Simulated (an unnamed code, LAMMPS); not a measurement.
# Aqueous Li+ and Br-, 2.6 mol of salt per kg of water at 280 K (201 atoms): support functions against a reference

Wanted: errors and times of a linear-scaling basis for aqueous Li+ and Br-, 2.6 mol of salt per kg of water at 280 K (201 atoms). A setting counts as converged where the r.m.s. difference of forces stays under 1 % of the r.m.s. force.

Calculated with the unnamed code; Kohn-Sham DFT, PBE+D4, PAW (set soft_2), plane waves.

### Step 1. The starting structure

The cell holds 201 atoms: 65 O, 130 H, 3 Li and 3 Br. Its edges and angles: a = 12.746 Å, b = 12.746 Å, c = 12.746 Å, α = 90.0°, β = 90.0°, γ = 90.0°. 65 H2O, 3 Li+, 3 Br- placed at random, at 1.15 g/cm³; overlaps pushed apart, then 10 ps at 420 K with Joung-Cheatham ions (J. Phys. Chem. B 112, 9020 (2008)); SPC/E water (Berendsen, Grigera and Straatsma, J. Phys. Chem. 91, 6269 (1987)). Snapshot after 20 ps at 280 K and fixed volume.

Limits known from the start: The network of contacts between molecules at the start is that of the classical potential that made the cell, and needn't be the one that DFT or experiment would give. The density was typed from a rule of thumb and may lie off the real one at this temperature. Only the Γ point is sampled, in a cell whose shortest periodic width is 13 Å.

### Step 2. Making the structure

A classical potential supplies the starting structure, since it reaches far longer times than DFT.

This step: classical MD, Joung-Cheatham ions (J. Phys. Chem. B 112, 9020 (2008)); SPC/E water (Berendsen, Grigera and Straatsma, J. Phys. Chem. 91, 6269 (1987)) (LAMMPS 22 Jul 2025 - Update 4).

in.lmp

```
# aqueous Li+ and Br-, 2.6 mol of salt per kg of water
units real
atom_style full
boundary p p p
bond_style harmonic
angle_style harmonic
dihedral_style opls
improper_style harmonic
special_bonds lj 0 0 0.5 coul 0 0 0.75
read_data data.lmp
neigh_modify delay 0 every 1 check yes one 4000
comm_modify cutoff 12.0
timestep 0.5
thermo_style custom step time temp pe press density
thermo_modify norm yes
# push overlapping molecules apart
pair_style soft 2.6
pair_coeff * * 0.0
variable a equal ramp(1,60)
fix ad all adapt 1 pair soft a * * v_a
velocity all create 420 89318 mom yes dist gaussian
fix lim all nve/limit 0.03
fix lan all langevin 420 420 50 89319 zero yes
thermo 1000
run 3000 post no
unfix ad
pair_style lj/cut/coul/long 9.0
pair_modify mix arithmetic tail yes
pair_coeff 1 1 0.1553 3.1660   # O
pair_coeff 2 2 0.0000 1.0000   # H
pair_coeff 3 3 0.3367 1.4094   # Li
pair_coeff 4 4 0.0270 4.9017   # Br
kspace_style pppm 1.0e-4
thermo 100
# [... 17 lines left out ...]
compute msd all msd com yes
thermo 5000
fix md all nvt temp 280 280 100
run 20000 post no
print "== T280: mean square displacement over the hold $(c_msd[4]:%.2f) A^2"
unfix md
uncompute msd
write_dump all custom T280.dump id type xs ys zs modify sort id
```

The run is started by

```bash
$ lmp -in in.lmp -log none -nocite
```

Numbers of over 12 decimals in the logs are rounded to 6 here.

What it wrote:

```text
LAMMPS (22 Jul 2025 - Update 4)
Reading data file ...
  orthogonal box = (0 0 0) to (12.74579 12.74579 12.74579)
  201 atoms
  orthogonal box = (0 0 0) to (12.74579 12.74579 12.74579)
  130 bonds
  65 angles
   Step          Time           Temp          PotEng         Press         Density
         0   0              420            0.19469253     9206.4222      1.148001
      1000   500            411.49238      0.85912632     30169.128      1.148001
      2000   1000           441.94505      0.8365595      35936.036      1.148001
      3000   1500           394.73659      0.84084223     38531.693      1.148001
[... 29 lines left out ...]
   Step          Time           Temp          PotEng         Press         Density
[... 4 lines left out ...]
   Step          Time           Temp          PotEng         Press         Density
[... 2 lines left out ...]
     25000   24000          269.67305     -6.7965377      1027.9177      1.148001
     30000   29000          272.81603     -6.6829559      710.94564      1.148001
     35000   34000          282.36714     -6.7587607     -436.67636      1.148001
     37000   36000          297.18455     -6.8035447      3.7084699      1.148001
== T280: mean square displacement over the hold 13.44 A^2
```

The input also reads data.lmp (atoms, bonds and types; not printed here).

### Step 3. Plane-wave single point

The first run uses the default basis; a harder plane-wave run follows as the reference for the support functions.

input.yaml

```yaml
crystal:
  lattice:
    - [12.74579, 0.0, 0.0]
    - [0.0, 12.74579, 0.0]
    - [0.0, 0.0, 12.74579]
  atoms:
    - { symbol: O, position: [0.19626, 0.246, 0.34471] }
    - { symbol: H, position: [0.12794, 0.2371, 0.38225] }
    - { symbol: H, position: [0.25321, 0.25966, 0.39692] }
    - { symbol: O, position: [0.89727, 0.75309, 0.74002] }
    - { symbol: H, position: [0.89866, 0.76662, 0.66275] }
    - { symbol: H, position: [0.88788, 0.67628, 0.75295] }
    - { symbol: O, position: [0.89398, 0.07613, 0.74584] }
    - { symbol: H, position: [0.81585, 0.07885, 0.75244] }
    - { symbol: H, position: [0.9162, 0.11555, 0.68175] }
    - { symbol: O, position: [0.23777, 0.96239, 0.67048] }
    - { symbol: H, position: [0.18444, 0.97169, 0.72726] }
    - { symbol: H, position: [0.20557, 0.98023, 0.60119] }
    - { symbol: O, position: [0.78714, 0.58255, 0.95752] }
    - { symbol: H, position: [0.73447, 0.5647, 0.01287] }
    - { symbol: H, position: [0.8564, 0.59752, 0.9912] }
    - { symbol: O, position: [0.88807, 0.97742, 0.44518] }
    - { symbol: H, position: [0.91166, 0.99874, 0.37345] }
    - { symbol: H, position: [0.92121, 0.02434, 0.49863] }
    - { symbol: O, position: [0.11988, 0.62762, 0.78988] }
    - { symbol: H, position: [0.18686, 0.66823, 0.79442] }
    - { symbol: H, position: [0.08915, 0.6358, 0.71816] }
    - { symbol: O, position: [0.24488, 0.42301, 0.57034] }
    - { symbol: H, position: [0.2052, 0.35658, 0.58332] }
    - { symbol: H, position: [0.29425, 0.43604, 0.62991] }
    - { symbol: O, position: [0.18909, 0.55049, 0.35981] }
    - { symbol: H, position: [0.18616, 0.62056, 0.32463] }
    - { symbol: H, position: [0.15638, 0.49647, 0.31326] }
    - { symbol: O, position: [0.17088, 0.05266, 0.0206] }
    - { symbol: H, position: [0.1857, 0.12608, 0.99727] }
    - { symbol: H, position: [0.11202, 0.02306, 0.97798] }
    - { symbol: O, position: [0.52081, 0.88812, 0.93384] }
    - { symbol: H, position: [0.55911, 0.91858, 0.99517] }
    [... 163 atom lines left out ...]
    - { symbol: Li, position: [0.55516, 0.08324, 0.11692] }
    - { symbol: Li, position: [0.16386, 0.531, 0.50616] }
    - { symbol: Li, position: [0.75732, 0.90108, 0.46111] }
    - { symbol: Br, position: [0.27466, 0.29591, 0.94285] }
    - { symbol: Br, position: [0.62486, 0.05365, 0.78402] }
    - { symbol: Br, position: [0.0181, 0.21242, 0.54562] }
kpoints:
  mp_grid: { grid: [1, 1, 1] }
hamiltonian:
  xc: pbe
  dispersion: d4
scf:
  occupations: { method: fixed }
output:
  forces: true
  stress: true
  populations: intrinsic
  dos:
    method: { smearing: { sigma: 0.08 } }
    de: 0.1
    projected: { site_lists: { Br: [Br], H: [H], Li: [Li], O: [O] } }
  eigenvalues: true
  write_density: true
  write_potential: true
  volumetric_format: npy
```

The run is started by

```bash
$ dft run input.yaml --threads 8 --pin off --max-ram 15872MiB --backend cpu --events-out ev --progress --plain --runs-dir out
```

What it wrote:

```text
Engine: dft, x86_64-unknown-linux-gnu
Pseudopotentials: kind: paw
Pseudopotential: O, paw, valence charge 6, recommended cutoff 420 eV (normal), O.paw
Pseudopotential: H, paw, valence charge 1, recommended cutoff 420 eV (normal), H.paw
Pseudopotential: Li, paw, valence charge 3, recommended cutoff 420 eV (normal), Li.paw
Pseudopotential: Br, paw, valence charge 7, recommended cutoff 420 eV (normal), Br.paw
[... 5 lines on functional and potentials left out ...]
Crystal: 201 atoms, lattice volume = 2070.619 Å³
Basis set: ecut = 420 eV, 40483 PW (Γ), exchange–correlation on 180×180×180 points (8 copies of the dense FFT grid, shifted against one another)
Bands: 476, of which v1, the nominal top of the filled ones, is band 275 counted from 1 (274 counted from 0)
Symmetry: 1 space group operations
Space group: P1 (ITA 1), of the structure as read, at distance tolerance 1.3e-4 Å
k-points: 1
[... 9 lines on functional and potentials left out ...]
Initial density: superposition of atomic densities (neutral atoms: chi_scale 0, normalization atom), corrected by the library's trained network
Initial wavefunctions: pseudopotential atomic-orbital guess
Functional: x = pbe(κ = 0.804, μ = 0.219515), c = pbe(β = 0.066725)
SCF iter   1: F=—  HF=-47953.739030 eV  |F-HF|=—  |Δ(HF+E_count)|=         —  Δρ=2.77e-3  dr2=2.44e-1  ethr=1.77e-3  ⟨swp⟩=5.0  Hψ=1708  notcnv=0  defer=196
preconditioner: auto → Resta (q_TF=auto, 2.187 Å⁻¹)  ε∞=2.2  [insulator: Δε(μ)=4.206 eV  Ē_g=17.480 eV  n_scr=364 (ndim 8)  ℏωp=19.0 eV  f_vac=0.246  ε∞_Penn≈2.2]
SCF iter   2: F=—  HF=-47953.620338 eV  |F-HF|=—  |Δ(HF+E_count)|=   1.19e-1  Δρ=1.39e-3  dr2=5.61e-2  ethr=4.43e-5  ⟨swp⟩=2.0  Hψ=749  notcnv=0  defer=199
SCF iter   3: F=—  HF=-47953.580966 eV  |F-HF|=—  |Δ(HF+E_count)|=   3.94e-2  Δρ=6.86e-4  dr2=1.39e-2  ethr=1.02e-5  ⟨swp⟩=3.0  Hψ=556  notcnv=0  defer=199
SCF iter   4: F=—  HF=-47953.576763 eV  |F-HF|=—  |Δ(HF+E_count)|=   4.20e-3  Δρ=2.13e-4  dr2=1.06e-3  ethr=2.54e-6  ⟨swp⟩=3.0  Hψ=556  notcnv=0  defer=199
SCF iter   5: F=—  HF=-47953.576735 eV  |F-HF|=—  |Δ(HF+E_count)|=   2.78e-5  Δρ=1.02e-4  dr2=1.73e-4  ethr=1.92e-7  ⟨swp⟩=2.0  Hψ=555  notcnv=0  defer=199
SCF iter   6: F=—  HF=-47953.576681 eV  |F-HF|=—  |Δ(HF+E_count)|=   5.40e-5  Δρ=3.22e-5  dr2=1.61e-5  ethr=3.14e-8  ⟨swp⟩=2.0  Hψ=552  notcnv=0  defer=198
SCF iter   7: F=—  HF=-47953.577058 eV  |F-HF|=—  |Δ(HF+E_count)|=   3.77e-4  Δρ=7.43e-6  dr2=1.16e-6  ethr=2.92e-9  ⟨swp⟩=2.0  Hψ=751  notcnv=0  defer=194
SCF iter   8: F=—  HF=-47953.577059 eV  |F-HF|=—  |Δ(HF+E_count)|=   8.25e-7  Δρ=4.45e-6  dr2=3.27e-7  ethr=2.11e-10  ⟨swp⟩=3.0  Hψ=555  notcnv=0  defer=194
SCF iter   9: F=-47953.577059 eV  HF=-47953.577059 eV  |F-HF|=5.88e-9  |Δ(HF+E_count)|=   3.57e-8  Δρ=1.05e-6  dr2=2.15e-8  ethr=1.82e-11  ⟨swp⟩=24.0  Hψ=5060  notcnv=0
SCF 1 converged in 9 iterations: F = -47953.577059 eV  dr2 = 2.15e-8
  greatest PAW one-centre occupation: 1.000 electrons in one spin orbital (limit 2), on the Li atom at site 196 (counted from 0), in its partial waves of l = 0
WARN: The input density's exchange-correlation potential varies sharply where the density is thin. Do not read a vacuum level from v_tot or v_xc, or from such a field of the output density. On a cell that repeats whose density bears no net charge and no dipole along the vacuum's axis use v_es (v_loc + v_h of the components); [...]
SCF converged after 9 iterations
Free energy (F): -47953.577059 eV
Harris-Foulkes:  -47953.577059 eV  (|F-HF|=5.88e-9)
Internal energy: -47953.577059 eV  (E = F + TS)
E sigma→0 (E₀):  -47953.577059 eV
Fermi energy:    -2.029595 eV
--- Per-component energies (eV) ---
  E_band       = -5310.735399
  E_kinetic    = 13586.410800
  E_local      = -43395.389899  (includes V_loc(G=0)·N_el)
  E_nonlocal   = 3455.901247
  E_hartree    = 15725.849836
  E_xc         = -6724.035537
  E_vxc        = -7889.867262  (∫ρ·V_xc dr)
  E_paw        = -17181.405519  (= ΣΔE_a)
  E_vpaw       = -2519.493937  (= ΣTr[D̂ρ^β])
  E_aug_tail   = 0.012034  (compensation charges beyond the density's cutoff)
  E_ewald      = -13414.357787
  E_disp       = -6.562233  (pairwise vdW)
  E_smearing   = -0.000000  (= −TS)
  E_closure    = 0.000000  (closes the sum)
  Σ components = -47953.577059   (vs F -47953.577059, Δ=0.00e0)
--- Forces (eV/Å), atoms counted from 1 ---
  atom   1  O     -0.51951551     0.12436826     0.23966253
  atom   2  H      1.02688740     0.40506761    -0.09882802
  atom   3  H     -0.53958686    -0.57603455    -0.13852152
  atom   4  O      0.20055060    -0.46832876     0.80866271
  atom   5  H     -0.35790330    -0.38203126    -0.28437849
  atom   6  H      0.21583811     0.68143869    -0.53905287
  atom   7  O     -0.88595158     1.10648405    -0.44811539
  atom   8  H      0.77672956    -0.01298839    -0.28517070
  atom   9  H     -0.39790342    -0.22902770     0.55700612
  atom  10  O     -0.31284182     0.37472024    -0.25218316
  atom  11  H      0.12425062    -0.32954846    -0.94282164
  atom  12  H      0.20455178    -0.34936195     1.13823824
  atom  13  O      0.47779975     0.17599437     0.39114822
  atom  14  H      0.92736747     0.26208732    -0.47474437
[...]
atom 200  Br     0.27925551     0.06343774    -0.45116803
  atom 201  Br    -0.16040173    -0.31798464     0.04454475
  max |Σ_I F_I| component: 3.63e-5 eV/Å
--- Stress (GPa, compression-positive) ---
       -2.413247      -0.132453      -0.029382
       -0.132453      -2.670253      -0.394490
       -0.029382      -0.394490      -2.401452
  P = ⅓ Tr σ = -2.4950 GPa (-24.950 kbar)
--- Band table (eV) ---
  k-point 0: bands = ["-43.9207", "-43.7270", "-43.6786", "-21.7146", [... 460 levels ...], "11.0891", "11.1308", "11.1380", "11.1660", "11.2195", "11.2609", "11.2824", "11.3029", "11.3544", "11.3736", "11.3881", "11.4156"]
--- intrinsic populations: 201 sites ---
  site symbol       q [e]
     0      O      6.7612
     1      H      0.6263
     2      H      0.6093
[...]
200     Br      7.5504
  spilling = 0.000000 (of n_electrons = 550.000000)
```

It took 26 s on 8 threads of Intel Xeon Platinum 8259CL at 2.50GHz (Skylake/Cascade Lake), shared host; peak memory 3.1 GiB; 2.6 min of CPU time.

In the SCF lines HF is the Harris–Foulkes energy and dr2 the Hartree energy of the density residual, in eV; the loop may stop once dr2 is under the threshold and the program's other checks hold. Hψ counts applications of the Hamiltonian.

The program notes that the exchange-correlation potential is rough where the density is thin.

The run gave:

| Quantity | Value |
| --- | --- |
| free energy | -47953.5771 eV |
| free energy per atom | -238.5750 eV/atom |
| SCF cycles | 9 |
| pressure | -2.495 GPa |
| r.m.s. force component | 0.5373 eV/Å |
| longest force | 1.6 eV/Å |
| Fermi energy | -2.03 eV |
| gap (highest filled to lowest empty level) | 4.074 eV |

The r.m.s. force component of 0.54 eV/Å sets the scale for the differences below.

### Step 4. Plane waves at 750 eV (750 eV)

The grid of the support functions holds more waves than the default cutoff, so they are judged against a harder plane-wave run.

input.yaml, the sections that differ from step 3:

```yaml
output:
  forces: true
  eigenvalues: true
basis:
  ecutwfc: "750 eV"
# crystal, kpoints, hamiltonian, scf: as in step 3
```

What it wrote:

```text
[...]
Crystal: 201 atoms, lattice volume = 2070.619 Å³
Basis set: ecut = 750 eV, 96969 PW (Γ), exchange–correlation on 240×240×240 points (8 copies of the dense FFT grid, shifted against one another)
Bands: 476, of which v1, the nominal top of the filled ones, is band 275 counted from 1 (274 counted from 0)
Symmetry: 1 space group operations
[...]
k-points: 1
[...]
SCF iter   1: F=—  HF=-47954.736512 eV  |F-HF|=—  |Δ(HF+E_count)|=         —  Δρ=3.00e-3  dr2=2.47e-1  ethr=1.77e-3  ⟨swp⟩=5.0  Hψ=1713  notcnv=0  defer=196
[...]
SCF iter   3: F=—  HF=-47954.581539 eV  |F-HF|=—  |Δ(HF+E_count)|=   3.84e-2  Δρ=6.98e-4  dr2=1.39e-2  ethr=1.03e-5  ⟨swp⟩=3.0  Hψ=557  notcnv=0  defer=42
automatic band count: iteration 3 solves 319 bands in place of 476: the levels show a gap, and the empty bands left out lie too high to hold charge; the band table lists the bands solved (type scf.n_extra_bands for more)
SCF iter   4: F=—  HF=-47954.577377 eV  |F-HF|=—  |Δ(HF+E_count)|=   4.16e-3  Δρ=2.16e-4  dr2=1.07e-3  ethr=2.54e-6  ⟨swp⟩=3.0  Hψ=556  notcnv=0  defer=42
[...]
SCF iter   9: F=-47954.577311 eV  HF=-47954.577311 eV  |F-HF|=4.66e-9  |Δ(HF+E_count)|=   2.57e-8  Δρ=1.05e-6  dr2=2.20e-8  ethr=1.82e-11  ⟨swp⟩=15.0  Hψ=1637  notcnv=0
SCF 1 converged in 9 iterations: F = -47954.577311 eV  dr2 = 2.20e-8
[...]
SCF converged after 9 iterations
Free energy (F): -47954.577311 eV
[...]
Internal energy: -47954.577311 eV  (E = F + TS)
E sigma→0 (E₀):  -47954.577311 eV
Fermi energy:    -2.030112 eV
[...]
Σ components = -47954.577311   (vs F -47954.577311, Δ=0.00e0)
--- Forces (eV/Å), atoms counted from 1 ---
  atom   1  O     -0.52148993     0.12517319     0.25855125
  atom   2  H      1.04280117     0.40716405    -0.10603680
  atom   3  H     -0.55318701    -0.57939584    -0.14993733
  atom   4  O      0.19730379    -0.48071624     0.79569875
[...]
atom 201  Br    -0.16038601    -0.31770175     0.04458911
  max |Σ_I F_I| component: 3.03e-5 eV/Å
--- Band table (eV) ---
[...]
```

Elapsed: 23 s, on 8 threads; peak memory 6.2 GiB; 2.8 min of CPU time.

Forces differ from the reference by 10 meV/Å r.m.s., 1.9 % of their size, over a tolerance of 1 %; the energy by -5.0 meV/atom. This is the tighter run, so the reference isn't converged in this setting (nor is this run shown to be).

### Step 5. Support functions medium

With localised support functions most steps grow linearly with size, though the diagonalisation grows faster unless the density matrix is cut; this run measures error and cost at this size. Besides, the program derives a nominal cutoff of 464 eV for this run, against the reference's 750.

This step: Kohn-Sham DFT, PBE+D4, PAW (set soft_2), localised support functions (medium) (unnamed code).

input.yaml, the sections that differ from step 4:

```yaml
scf:
  occupations: { method: fixed }
  eigensolver: { kind: { support_functions: { accuracy: medium } } }
  max_iter: 150
# crystal, kpoints, hamiltonian, output: as in step 4
# basis: removed
```

What it wrote:

```text
Warning: scf.eigensolver.kind.support_functions: disabling space-group detection — the functions' gradient is summed over unrotated k-points, so no spatial operation reduces the k-mesh or symmetrises the density; time reversal is kept, so that k and −k are solved as one point where they differ and the mesh holds both, and exact exchange and, on two spinor components, a DFT+U term hold to it where the run has them: [...]
Warning: basis.ecutwfc = 464 eV, auto-derived: no grid that the accuracy of the support functions lays serves the files at the lower one that their records recommend; a deck with other species or settings can derive another value
settings of this run that can trade accuracy for cost: scf.eigensolver.kind.support_functions [...]
[...]
Crystal: 201 atoms, lattice volume = 2070.619 Å³
Basis set: ecut = 464 eV, 47089 PW (Γ), exchange–correlation on 180×180×180 points (8 copies of the dense FFT grid, shifted against one another)
Bands: 330, of which v1, the nominal top of the filled ones, is band 275 counted from 1 (274 counted from 0)
Symmetry: 1 space group operations
k-points: 1
[...]
SCF iter   1: F=—  HF=-47947.864298 eV  |F-HF|=—  |Δ(HF+E_count)|=         —  Δρ=9.24e-2  dr2=1.50e2  ethr=1.00e-1
[...]
SCF iter  12: F=—  HF=-47954.705321 eV  |F-HF|=—  |Δ(HF+E_count)|=   1.54e-3  Δρ=9.85e-6  dr2=4.90e-6  ethr=2.98e-9  κ⁻¹=1.2e-5(r=7)
SCF iter  13: F=-47954.705321 eV  HF=-47954.705321 eV  |F-HF|=3.26e-7  |Δ(HF+E_count)|=   1.21e-7  Δρ=4.20e-6  dr2=8.28e-7  ethr=8.90e-10
SCF 1 converged in 13 iterations: F = -47954.720886 eV  dr2 = 8.28e-7
[...]
SCF converged after 13 iterations
Stability not checked: this state was not tested for a lower state beside it, because the mixer in use, unlike msr1, does not test its closes by its own steps (another_mixer; see scf.mixing.algorithm and scf.lower_state_search)
Free energy (F): -47954.720886 eV
[...]
Internal energy: -47954.720886 eV  (E = F + TS)
E sigma→0 (E₀):  -47954.720886 eV
Fermi energy:    -2.029512 eV
[...]
Σ components = -47954.720886   (vs F -47954.720886, Δ=0.00e0)
--- Forces (eV/Å), atoms counted from 1 ---
  atom   1  O     -0.52196245     0.12537261     0.26255835
  atom   2  H      1.04596016     0.40761937    -0.10787110
  atom   3  H     -0.55537831    -0.57989456    -0.15227622
  atom   4  O      0.19717809    -0.48219576     0.79378459
[...]
atom 201  Br    -0.16077190    -0.31774945     0.04480627
  max |Σ_I F_I| component: 2.69e-3 eV/Å
--- Band table (eV) ---
[...]
```

Run time: 85 s. Hardware: 8 threads; peak memory 4.8 GiB; 11 min of CPU time.

The program notes that the band table was not solved further than the SCF left it and it switched symmetry off.

Keys that differ from the reference: basis.ecutwfc removed, support_functions.accuracy = "medium" and scf.max_iter = 150.

Forces differ from the reference by 1.9 meV/Å r.m.s., 0.35 % of their size, within a tolerance of 1 %; the energy by -0.71 meV/atom. It took 3.7 times the reference's time (shared host, so rough).

(Part 1 of 3 ends here.)

[Logs are printed without paths, hosts, clocks, repeated set-up lines and the standing remarks that a program may print on its own settings, such as how far it seeks lower states.]

[Hosts, paths, dates, database ids (printed as entryN), source tags and the programs' standing remarks are cut or masked in the printed files.]
